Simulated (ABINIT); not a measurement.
Planning a run of ABINIT 10.8.3 on BaS (Fm-3m). The input:

```
acell 3*1.0 Angstrom
rprim 
  0.000000000000 3.193750000000 3.193750000000
  3.193750000000 0.000000000000 3.193750000000
  3.193750000000 3.193750000000 0.000000000000
ntypat 2
znucl 56 16
natom 2
typat 1 2
xred 
  0.000000000000 0.000000000000 0.000000000000
  0.500000000000 0.500000000000 0.500000000000
pp_dirpath "pseudos"
pseudos "Ba.upf, S.upf"
ecut 20
nspinor 2
iscf -2
irdden 1
kptopt 0
nkpt 26
kpt 
  0.00000000 0.00000000 0.00000000
  0.12500000 0.00000000 0.12500000
  0.25000000 0.00000000 0.25000000
  0.37500000 0.00000000 0.37500000
  0.50000000 0.00000000 0.50000000
  0.53125000 0.06250000 0.53125000
  0.56250000 0.12500000 0.56250000
  0.59375000 0.18750000 0.59375000
  0.62500000 0.25000000 0.62500000
  0.37500000 0.37500000 0.75000000
  0.28125000 0.28125000 0.56250000
  0.18750000 0.18750000 0.37500000
  0.09375000 0.09375000 0.18750000
  0.00000000 0.00000000 0.00000000
  0.12500000 0.12500000 0.12500000
  0.25000000 0.25000000 0.25000000
  0.37500000 0.37500000 0.37500000
  0.50000000 0.50000000 0.50000000
  0.50000000 0.43750000 0.56250000
  0.50000000 0.37500000 0.62500000
  0.50000000 0.31250000 0.68750000
  0.50000000 0.25000000 0.75000000
  0.50000000 0.18750000 0.68750000
  0.50000000 0.12500000 0.62500000
  0.50000000 0.06250000 0.56250000
  0.50000000 0.00000000 0.50000000
istwfk *1
nband 32
nbdbuf 6
tolwfr 1e-08
nstep 40
prtwf 0
prtvol 0
indata_prefix "in"
outdata_prefix "out"
tmpdata_prefix "tmp"
```

```sh
OMP_NUM_THREADS=1 mpirun -n 4 abinit run.abi > log
```

Q: Estimate wall time and host memory on 4 MPI ranks of Arm Neoverse V2, shared host.

It took 17 s; on shared hardware allow 8.3 s to 33 s. Peak host memory was 0.3 GiB.

[Paths, hosts, dates, memory and timing lines, banners, echoed tables and standing remarks are left out of the program output.]

[Logs are printed without paths, hosts, clocks, repeated set-up lines and the standing remarks that a program may print on its own settings, such as how far it seeks lower states.]

[Runs of the session that timed out or met a known fault of the program may be left out.]

[Hosts, paths, dates, database ids (printed as entryN), source tags and the programs' standing remarks are cut or masked in the printed files.]

[G0W0 gaps are taken among the corrected bands and points alone; a level outside them can change the order at an edge.]

[Where the unnamed code stands beside ABINIT at settings called matched, ABINIT's density can come from a denser mesh and the files from another edition; pairs whose starting gaps differed by over 0.03 eV were left out, so agreement reads better than it is.]
